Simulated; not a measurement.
**SiO2 (P2_1): converging the G0W0 gap**

How do accuracy and time trade against each other in G0W0 on SiO2 (P2_1)?

Program: an electronic-structure code. Level of theory: G0W0 on LDA, plane waves, PAW; PAW set soft_1. Results are calculated unless marked as measured.

Report form: the programs' logs are mostly left out.

## (1) The starting structure

The structure is monoclinic, space group P2_1 (No. 4). Conventional cell: a = 4.931 Å, b = 8.180 Å, c = 5.005 Å, α = 90.00°, β = 118.37°, γ = 90.00°. Nearest to Si lie 4 O at 1.60 to 1.61 Å. Nearest to Si lie 4 O at 1.60 to 1.62 Å. Nearest to O lie 2 Si at 1.61 to 1.62 Å. Nearest to O lie 2 Si at 1.60 Å. Nearest to O lie 2 Si at 1.61 Å. Nearest to O lie 2 Si at 1.61 Å. Farther neighbours and most contacts between anions are not listed.

The cell and positions are those that the Materials Project relaxed with its own functionals (PBE, PBE+U or r2SCAN), kept fixed.

## (2) 160 empty bands, screening to 54 eV

Now the one-shot GW correction: screening in the RPA, then the self-energy of the levels asked for. This step takes PAW set soft_1 files.

Contents of input.yaml:

```yaml
crystal:
  lattice:
    - [4.9307837218, 0.0, 0.0]
    - [0.0, 8.17971366, 0.0]
    - [-2.3780493166, 0.0, 4.4040313598]
  atoms:
    - { symbol: Si, position: [0.58146214, 0.9377826, 0.34949101] }
    - { symbol: Si, position: [0.74575334, 0.56365971, 0.3062191] }
    - { symbol: Si, position: [0.41853786, 0.4377826, 0.65050899] }
    - { symbol: Si, position: [0.25424666, 0.06365971, 0.6937809] }
    - { symbol: O, position: [0.45117988, 0.94626616, 0.59021594] }
    - { symbol: O, position: [0.65077594, 0.75068899, 0.3094447] }
    - { symbol: O, position: [0.10910545, 0.54541515, 0.53409971] }
    - { symbol: O, position: [0.67750332, 0.51128639, 0.96943849] }
    - { symbol: O, position: [0.54882012, 0.44626616, 0.40978406] }
    - { symbol: O, position: [0.34922406, 0.25068899, 0.6905553] }
    - { symbol: O, position: [0.89089455, 0.04541515, 0.46590029] }
    - { symbol: O, position: [0.32249668, 0.01128639, 0.03056151] }
kpoints:
  mp_grid: { grid: [4, 2, 4] }
hamiltonian:
  xc: lda
  pseudopotentials: { kind: paw, paw: { folder: soft_1 }, xc_functional: pbe }
scf:
  occupations: { method: fixed }
gw:
  n_empty_bands: 160
  ecut_chi: 54
  qp_bands: [v4, c4]
  qp_kpoints: band_edges
  screening: { model: contour_deformation }
```

Command:

```console
> dft run input.yaml --threads 3 --pin off --max-ram 92160MiB --backend cuda --events-out ev --progress --plain --runs-dir out --devices 1 --max-vram 13GiB
```

It took 35 s on 1 × NVIDIA H100 80GB HBM3 (shared by 6 runs) with 3 threads of AMD EPYC 7R13 (Zen 3), shared host; peak memory 1.4 GiB; 59 s of CPU time.

This step gave:

```yaml
bands_summed: 192
rpa_eps_infinity_on_this_mesh_eigenvalues: 2.198, 2.199, 2.204
plane_waves_in_the_screening_matrix: 149
q_points_in_the_mesh: 32
g0w0_gap_on_the_mesh: 8.361 eV
k_of_the_valence_top: 0, 0, 0.25
k_of_the_conduction_bottom: 0, 0, 0
starting_gap_on_the_mesh: 5.511 eV
z_at_the_valence_top: 0.8149
z_at_the_conduction_bottom: 0.8788
least_direct_g0w0_gap_on_the_computed_points: 8.361 eV
```

The gap on the mesh goes from 5.51 eV to 8.36 eV, a correction of +2.85 eV. Between the two edge states, bare exchange in place of the xc potential would open the gap by 10.33 eV, and correlation takes back 7.48 eV.

## (3) 452 empty bands, screening to 108 eV

Another rung: the empty bands reach about as high as the screening cutoff, so the two stay in balance.

input.yaml, as its differences from that of step 2:

```diff
@@ -26,4 +26,4 @@
 gw:
-  n_empty_bands: 160
-  ecut_chi: 54
+  n_empty_bands: 452
+  ecut_chi: 108
   qp_bands: [v4, c4]
```

Wall time 44 s (1 × NVIDIA H100 80GB HBM3 (shared by 6 runs) with 3 threads); peak memory 2.3 GiB; 82 s of CPU time.

This step gave:

| Item | Value |
| --- | --- |
| bands summed | 484 |
| RPA ε∞ on this mesh (eigenvalues) | 2.187, 2.191, 2.195 |
| plane waves in the screening matrix | 447 |
| q-points in the mesh | 32 |
| G0W0 gap on the mesh | 8.524 eV |
| k of the valence top | 0, 0, 0.25 |
| k of the conduction bottom | 0, 0, 0 |
| starting gap on the mesh | 5.511 eV |
| Z at the valence top | 0.8060 |
| Z at the conduction bottom | 0.8751 |
| least direct G0W0 gap on the computed points | 8.524 eV |

Against the run with 4×2×4 mesh, 160 empty bands, screening to 54 eV, PAW set soft_1 files, the gap moves by +0.16 eV.

## (4) 974 empty bands, screening to 180 eV

input.yaml, as its differences from that of step 3:

```diff
@@ -26,4 +26,4 @@
 gw:
-  n_empty_bands: 452
-  ecut_chi: 108
+  n_empty_bands: 974
+  ecut_chi: 180.0
   qp_bands: [v4, c4]
```

Elapsed: 2.4 min, on 1 × NVIDIA H100 80GB HBM3 (shared by 6 runs) with 3 threads; peak memory 5.3 GiB; 4.5 min of CPU time.

This step gave:

```yaml
bands_summed: 1006
rpa_eps_infinity_on_this_mesh_eigenvalues: 2.175, 2.177, 2.182
plane_waves_in_the_screening_matrix: 985
g0w0_gap_on_the_mesh: 8.733 eV
k_of_the_valence_top: 0, 0, 0
k_of_the_conduction_bottom: 0, 0, 0
starting_gap_on_the_mesh: 5.511 eV
least_direct_g0w0_gap_on_the_computed_points: 8.733 eV
```

Against the run with 4×2×4 mesh, 452 empty bands, screening to 108 eV, PAW set soft_1 files, the gap moves by +0.21 eV.

## (5) Changing the k mesh: 2×2×2 mesh, 452 empty bands, screening to 108 eV, PAW set soft_1 files

A second mesh at equal bands and cutoff isolates the sampling error. Bands and cutoff differ from the step before, so it is read against an earlier run that matches them.

input.yaml, as its differences from that of step 4:

```diff
@@ -19,3 +19,3 @@
 kpoints:
-  mp_grid: { grid: [4, 2, 4] }
+  mp_grid: { grid: [2, 2, 2] }
 hamiltonian:
@@ -26,4 +26,4 @@
 gw:
-  n_empty_bands: 974
-  ecut_chi: 180.0
+  n_empty_bands: 452
+  ecut_chi: 108
   qp_bands: [v4, c4]
```

The job ended after 10 s (1 × NVIDIA H100 80GB HBM3 (shared by 6 runs) with 3 threads; peak memory 1.5 GiB; 17 s of CPU time).

This step gave:

| Item | Value |
| --- | --- |
| bands summed | 484 |
| RPA ε∞ on this mesh (eigenvalues) | 2.196, 2.205, 2.221 |
| plane waves in the screening matrix | 447 |
| G0W0 gap on the mesh | 8.540 eV |
| k of the valence top | 0, 0, -0.5 |
| k of the conduction bottom | 0, 0, 0 |
| starting gap on the mesh | 5.510 eV |
| least direct G0W0 gap on the computed points | 8.544 eV |

Against the run with 4×2×4 mesh, 452 empty bands, screening to 108 eV, PAW set soft_1 files, the gap moves by +0.016 eV. A band edge is found at another k point on this mesh.

## (6) Changing the frequency model: 4×2×4 mesh, 452 empty bands, screening to 108 eV, plasmon pole, PAW set soft_1 files

A plasmon pole stands in for the full frequency dependence of the screening; this run shows what that costs in accuracy.

input.yaml, as its differences from that of step 5:

```diff
@@ -19,3 +19,3 @@
 kpoints:
-  mp_grid: { grid: [2, 2, 2] }
+  mp_grid: { grid: [4, 2, 4] }
 hamiltonian:
@@ -30,2 +30,2 @@
   qp_kpoints: band_edges
-  screening: { model: contour_deformation }
+  screening: { model: godby_needs }
```

It took 77 s on 1 × NVIDIA H100 80GB HBM3 (shared by 6 runs) with 3 threads; peak memory 2.8 GiB.

Numbers from this step:

| Item | Value |
| --- | --- |
| bands summed | 484 |
| plasmon-pole fit frequency | 22.29 eV |
| RPA ε∞ on this mesh (eigenvalues) | 2.187, 2.191, 2.195 |
| plane waves in the screening matrix | 447 |
| G0W0 gap on the mesh | 8.496 eV |
| k of the valence top | 0, 0, -0.5 |
| k of the conduction bottom | 0, 0, 0 |
| starting gap on the mesh | 5.511 eV |
| least direct G0W0 gap on the computed points | 8.496 eV |

Against the run with 4×2×4 mesh, 452 empty bands, screening to 108 eV, PAW set soft_1 files, the gap moves by −0.03 eV.

## (7) Changing the files: 4×2×4 mesh, 452 empty bands, screening to 108 eV, hard PAW files

Other atomic data (hard PAW) test the pseudisation: the cutoff goes from 420 to 930 eV, with the same valence electrons.

This step: G0W0 on LDA, plane waves, PAW.

input.yaml, as its differences from that of step 6:

```diff
@@ -22,3 +22,3 @@
   xc: lda
-  pseudopotentials: { kind: paw, paw: { folder: soft_1 }, xc_functional: pbe }
+  pseudopotentials: { kind: paw, source: dft }
 scf:
@@ -30,2 +30,2 @@
   qp_kpoints: band_edges
-  screening: { model: godby_needs }
+  screening: { model: contour_deformation }
```

The job ended after 2.2 min (1 × NVIDIA H100 80GB HBM3 (shared by 6 runs) with 3 threads; peak memory 3.7 GiB; 4.2 min of CPU time).

This step gave:

```
bands summed                                 : 484
RPA ε∞ on this mesh (eigenvalues)            : 2.185, 2.188, 2.193
plane waves in the screening matrix          : 447
G0W0 gap on the mesh                         : 8.547 eV
k of the valence top                         : 0, 0, 0.25
k of the conduction bottom                   : 0, 0, 0
starting gap on the mesh                     : 5.513 eV
least direct G0W0 gap on the computed points : 8.547 eV
```

Against the run with 4×2×4 mesh, 452 empty bands, screening to 108 eV, PAW set soft_1 files, the gap moves by +0.02 eV.

## (8) Side by side

Times are wall times on 1 × NVIDIA H100 80GB HBM3 (shared by 6 runs) with 3 threads of AMD EPYC 7R13 (Zen 3), shared host, good to a factor of about two.

| mesh | files | frequency | bands summed | cutoff (eV) | start (eV) | G0W0 (eV) | time | host memory (GiB) |
| --- | --- | --- | --- | --- | --- | --- | --- | --- |
| 4×2×4 | PAW set soft_1 | contour deformation | 192 | 54 | 5.511 | 8.361 | 35 s | 1.4 |
| 4×2×4 | PAW set soft_1 | contour deformation | 484 | 108 | 5.511 | 8.524 | 44 s | 2.3 |
| 4×2×4 | PAW set soft_1 | contour deformation | 1006 | 180 | 5.511 | 8.733 | 2.4 min | 5.3 |
| 2×2×2 | PAW set soft_1 | contour deformation | 484 | 108 | 5.510 | 8.540 | 10 s | 1.5 |
| 4×2×4 | PAW set soft_1 | plasmon pole | 484 | 108 | 5.511 | 8.496 | 77 s | 2.8 |
| 4×2×4 | hard PAW | contour deformation | 484 | 108 | 5.513 | 8.547 | 2.2 min | 3.7 |

How the two edges are built up, in eV (the quasiparticle level is the starting level plus Σx plus Σc less Vxc):

| run | edge | start | Σx | Σc | Vxc | Z | QP |
| --- | --- | --- | --- | --- | --- | --- | --- |
| 192 bands | valence top | 0.72 | -26.78 | 4.40 | -21.02 | 0.81 | -0.64 |
| 192 bands | conduction bottom | 6.23 | -6.25 | -3.08 | -10.82 | 0.88 | 7.72 |
| 484 bands | valence top | 0.72 | -26.78 | 4.19 | -21.02 | 0.81 | -0.85 |
| 484 bands | conduction bottom | 6.23 | -6.25 | -3.13 | -10.82 | 0.88 | 7.67 |
| 1006 bands | valence top | 0.72 | -26.75 | 3.93 | -20.99 | 0.80 | -1.11 |
| 1006 bands | conduction bottom | 6.23 | -6.25 | -3.17 | -10.82 | 0.87 | 7.63 |

## (9) Summary of results

* 192 bands, 54 eV: 8.361 eV
* 484 bands, 108 eV: 8.524 eV
* 1006 bands, 180 eV: 8.733 eV
* mesh and start: 4×2×4, LDA

From 192 to 1006 bands the gap moves by +0.37 eV while the time grows 4.0-fold. The states at the edges change along the series or lie close to crossing, so no limit is drawn from it. On the 2×2×2 mesh in place of 4×2×4 the gap differs by +0.02 eV, of which −0.001 eV is already in the start. The plasmon-pole model gives −0.03 eV against contour deformation, 1 % of the correction, and saved no time in this program. Hard PAW files move the gap by +0.02 eV at equal bands and cutoff, +0.002 eV of it in the start. The 4×2×4 mesh is coarse for this cell (its supercell is 16 Å along the shortest edge). The RPA ε∞ on it, from the LDA start, is 2.18; such meshes misread the long-range screening, most where the gap is narrow.

[Paths, hosts, dates, memory and timing lines, banners, echoed tables and standing remarks are left out of the program output.]

[Logs are printed without paths, hosts, clocks, repeated set-up lines and the standing remarks that a program may print on its own settings, such as how far it seeks lower states.]

[Runs of the session that timed out or met a known fault of the program may be left out.]

[Cells called generated may have been cut or substituted from an entry of the Crystallography Open Database or the Materials Project.]

[Hosts, paths, dates, database ids (printed as entryN), source tags and the programs' standing remarks are cut or masked in the printed files.]
